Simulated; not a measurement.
# GdHO2: parallel and opposed starts, part 2 of 2

Does GdHO2 prefer parallel or opposed moments?

Plane-wave spin-polarised DFT; first run at PBEsol with U = 6 eV on Gd f; each input names its own settings.

So far. Step 5 (Run 4 (antiferro q=(0,1/2,1/2) +−+−)): The run ends antiferromagnetic, with moments up to 6.86 μB, 0.323 meV an atom below the first run in free energy.

In doubt: couplings from runs with rigid moments are approximate, which bears on exchange couplings and what follows from them.

**6. Order 5, typed as antiferro q=(0,0,1/2) +−−+**

Level of this step: PBEsol with U = 6 eV on Gd f; plane-wave spin-polarised DFT, collinear, default PAW files, self-consistent single point.

The cell is doubled to 16 atoms to hold this order.

This run holds the same structure in another cell (b 7.418 → 3.709 Å, c 7.124 → 12.164 Å, α 58.6 → 90.0°, β 105.9 → 108.8°).

input.yaml

```yaml
crystal:
  lattice:
    - [4.3449790611, 0.0, 0.0]
    - [0.0, 3.70898442, 0.0]
    - [-3.9131921054, 0.0, 11.5168608904]
  atoms:
    - { symbol: Gd, position: [0.3331462, 0.75, 0.09521018], spin: 7.0 }
    - { symbol: Gd, position: [0.3331462, 0.75, 0.59521018], spin: -7.0 }
    - { symbol: Gd, position: [0.6668538, 0.25, 0.40478982], spin: -7.0 }
    - { symbol: Gd, position: [0.6668538, 0.25, 0.90478982], spin: 7.0 }
    - { symbol: H, position: [0.98233113, 0.75, 0.28906478] }
    - { symbol: H, position: [0.98233113, 0.75, 0.78906478] }
    - { symbol: H, position: [0.01766887, 0.25, 0.21093522] }
    - { symbol: H, position: [0.01766887, 0.25, 0.71093522] }
    - { symbol: O, position: [0.76483481, 0.75, 0.024051345] }
    - { symbol: O, position: [0.76483481, 0.75, 0.524051345] }
    - { symbol: O, position: [0.23516519, 0.25, 0.475948655] }
    - { symbol: O, position: [0.23516519, 0.25, 0.975948655] }
    - { symbol: O, position: [0.75373005, 0.75, 0.28080584] }
    - { symbol: O, position: [0.75373005, 0.75, 0.78080584] }
    - { symbol: O, position: [0.24626995, 0.25, 0.21919416] }
    - { symbol: O, position: [0.24626995, 0.25, 0.71919416] }
magnetization:
  spin_polarized: true
kpoints:
  mp_grid: { grid: [8, 8, 3] }
hamiltonian:
  xc: pbesol
  hubbard:
    sites: [{ species: Gd, l: f, u_eff: 6.0 }]
    projectors: ortho-atomic
scf:
  occupations: { method: fermi_dirac, width: 0.1 }
  lower_state_search: "off"
checkpoint:
  write: ground.run
  compress: false
  write_wavefunctions: false
  write_every: 100000
```

The run is started by

```
dft run input.yaml --threads 4 --pin off --max-ram 8192MiB --backend cpu --events-out ev --progress --plain --runs-dir out
```

Numbers of over 12 decimals in the logs are rounded to 6 here.

What it wrote:

```text
[...]
Crystal: 16 atoms, lattice volume = 185.600 Å³
Basis set: ecut = 420 eV, 3623 PW (Γ)
Bands: 92, of which v1, the nominal top of the filled ones, is band 62 counted from 1 (61 counted from 0)
Symmetry: 4 space group operations
[...]
k-points: 65 of 192
[...]
Starting moments: Σ|m| = 28 μB on 4 of 16 sites
[...]
Free energy (F): -41482.053115 eV
[...]
Internal energy: -41482.053115 eV  (E = F + TS)
E sigma→0 (E₀):  -41482.053115 eV
Fermi energy:    11.016782 eV
[...]
Occupation matrices written to <dir>
[key lines of the parts left out:]
SCF converged after 15 iterations
Magnetization: 0.0000 μB (62.0000 up, 62.0000 down)
```

The job ended after 26 s (4 threads of Arm Neoverse V2, shared host; peak memory 2 GiB; 1.7 min of CPU time).

The run ends antiferromagnetic, with moments up to 6.86 μB.

**7. Run 6 (antiferro q=(1/2,0,1/2) +−−+)**

The cell is doubled to 16 atoms to hold this order.

This run holds the same structure in another cell (a 4.345 → 8.690 Å, c 12.164 → 6.234 Å, β 108.8 → 67.5°).

input.yaml, the sections that differ from step 6:

```yaml
crystal:
  lattice:
    - [8.6899581222, 0.0, 0.0]
    - [0.0, 3.70898442, 0.0]
    - [2.3883830084, 0.0, 5.7584304452]
  atoms:
    - { symbol: Gd, position: [0.07136292, 0.75, 0.19042036], spin: 7.0 }
    - { symbol: Gd, position: [0.57136292, 0.75, 0.19042036], spin: -7.0 }
    - { symbol: Gd, position: [0.92863708, 0.25, 0.80957964], spin: -7.0 }
    - { symbol: Gd, position: [0.42863708, 0.25, 0.80957964], spin: 7.0 }
    - { symbol: H, position: [0.202100785, 0.75, 0.57812956] }
    - { symbol: H, position: [0.702100785, 0.75, 0.57812956] }
    - { symbol: H, position: [0.797899215, 0.25, 0.42187044] }
    - { symbol: H, position: [0.297899215, 0.25, 0.42187044] }
    - { symbol: O, position: [0.35836606, 0.75, 0.04810269] }
    - { symbol: O, position: [0.85836606, 0.75, 0.04810269] }
    - { symbol: O, position: [0.64163394, 0.25, 0.95189731] }
    - { symbol: O, position: [0.14163394, 0.25, 0.95189731] }
    - { symbol: O, position: [0.096059185, 0.75, 0.56161168] }
    - { symbol: O, position: [0.596059185, 0.75, 0.56161168] }
    - { symbol: O, position: [0.903940815, 0.25, 0.43838832] }
    - { symbol: O, position: [0.403940815, 0.25, 0.43838832] }
kpoints:
  mp_grid: { grid: [4, 8, 5] }
# magnetization, hamiltonian, scf, checkpoint: as in step 6
```

What it wrote:

```text
[...]
Crystal: 16 atoms, lattice volume = 185.600 Å³
Basis set: ecut = 420 eV, 3627 PW (Γ)
Bands: 92, of which v1, the nominal top of the filled ones, is band 62 counted from 1 (61 counted from 0)
Symmetry: 4 space group operations
[...]
k-points: 55 of 160
[...]
Starting moments: Σ|m| = 28 μB on 4 of 16 sites
[...]
Free energy (F): -41482.057540 eV
[...]
Internal energy: -41482.057540 eV  (E = F + TS)
E sigma→0 (E₀):  -41482.057540 eV
Fermi energy:    10.997508 eV
[...]
Occupation matrices written to <dir>
[key lines of the parts left out:]
SCF converged after 15 iterations
Magnetization: 0.0000 μB (62.0000 up, 62.0000 down)
```

It took 21 s on 4 threads; peak memory 1.8 GiB.

The run ends antiferromagnetic, with moments up to 6.86 μB, 0.288 meV an atom below the first run in free energy.

**8. Energies of the orders**

Lowest of the starts tried; no proof of the ground state. Ranking, by row:

```tsv
typed order	final state	order kept	energy over the lowest (meV an atom)	energy (meV a magnetic atom)	largest moment (μB)	net moment (μB a cell)	atoms
antiferro +-	antiferromagnetic	yes	0	0	6.857	0	8
antiferro q=(1/2,1/2,0) +-+-	antiferromagnetic	yes	0.114	0.456	6.857	0	16
antiferro q=(0,1/2,1/2) +-+-	antiferromagnetic	yes	0.17	0.68	6.856	0	16
antiferro q=(1/2,0,1/2) +--+	antiferromagnetic	yes	0.205	0.818	6.857	0	16
antiferro q=(0,0,1/2) +--+	antiferromagnetic	yes	0.481	1.924	6.856	0	16
ferro ++	ferromagnetic	yes	0.493	1.971	6.856	14	8
```

**9. Check by the couplings**

Couplings from a run on the lowest state (rigid moments), the nearest shells, then any above a tenth of the largest J:

```tsv
pair	distance (Å)	mean J (meV)	range within the shell (meV)
Gd–Gd	3.59	-0.261	0
Gd–Gd	3.61	-0.259	0
Gd–Gd	3.71	-0.104	0
Gd–Gd	4.03	-0.0233	0
Gd–Gd	4.34	-0.0588	0
Gd–Gd	5.71	0.00207	0
Gd–Gd	5.75	8.5e-4	0
Gd–Gd	6.08	7.7e-4	0
```

With E = −Σ J e·e over ordered pairs, summed pair by pair out to 11.79 Å, the orders cost (meV a magnetic atom):

```tsv
typed order	self-consistent	from the couplings
antiferro +-	0.0	0.0
antiferro q=(1/2,1/2,0) +-+-	0.5	0.4
antiferro q=(0,1/2,1/2) +-+-	0.7	0.7
antiferro q=(1/2,0,1/2) +--+	0.8	0.8
antiferro q=(0,0,1/2) +--+	1.9	2.1
ferro ++	2.0	2.2
```

**10. Outcome**

```json
{"lowest state found": "antiferromagnetic (typed antiferro +−)", "largest site moment in that state": "6.86 μB", "net moment a cell in that state": "0 μB", "next state": "antiferromagnetic, 0.456 meV a magnetic atom higher"}
```

**Reading.** Of the runs that finished, the antiferromagnetic state from the start «antiferro +−» lies lowest, with moments up to 6.86 μB, 0.46 meV a magnetic atom below the next, another antiferromagnetic state. The two lowest states lie so close that the mesh, the functional or spin–orbit coupling could swap them. The moments on Gd change by no more than 1 % between the orders, so they keep their size. The couplings rank the orders as the self-consistent runs do; the largest miss is 0.185 meV, on an order at 1.97 meV.

What this leaves open: The k meshes of the cells are not all equivalent, which blurs small differences. Only 6 distinct end states were reached, which is no proof of the ground state: further patterns and wavevectors are not in the ranking. The cell is a computed entry of a database, at its computed volume; whether it is the phase that this substance takes at low temperature was not checked, so the results belong to this structure alone. The program's own search for lower states was off in the run that this rests on. The 4f shell is half filled, so it carries no orbital moment to first order.

[Logs and program files are shortened in this print: banners, set-up blocks, solver, clock and traceback lines can be left out without a mark of their own.]

[Logs are printed without paths, hosts, clocks, repeated set-up lines and the standing remarks that a program may print on its own settings, such as how far it seeks lower states.]

[Hosts, paths, dates, database ids (printed as entryN), source tags and the programs' standing remarks are cut or masked in the printed files.]

[Where a cell is said to come from a database of computed structures, the database is the Materials Project.]
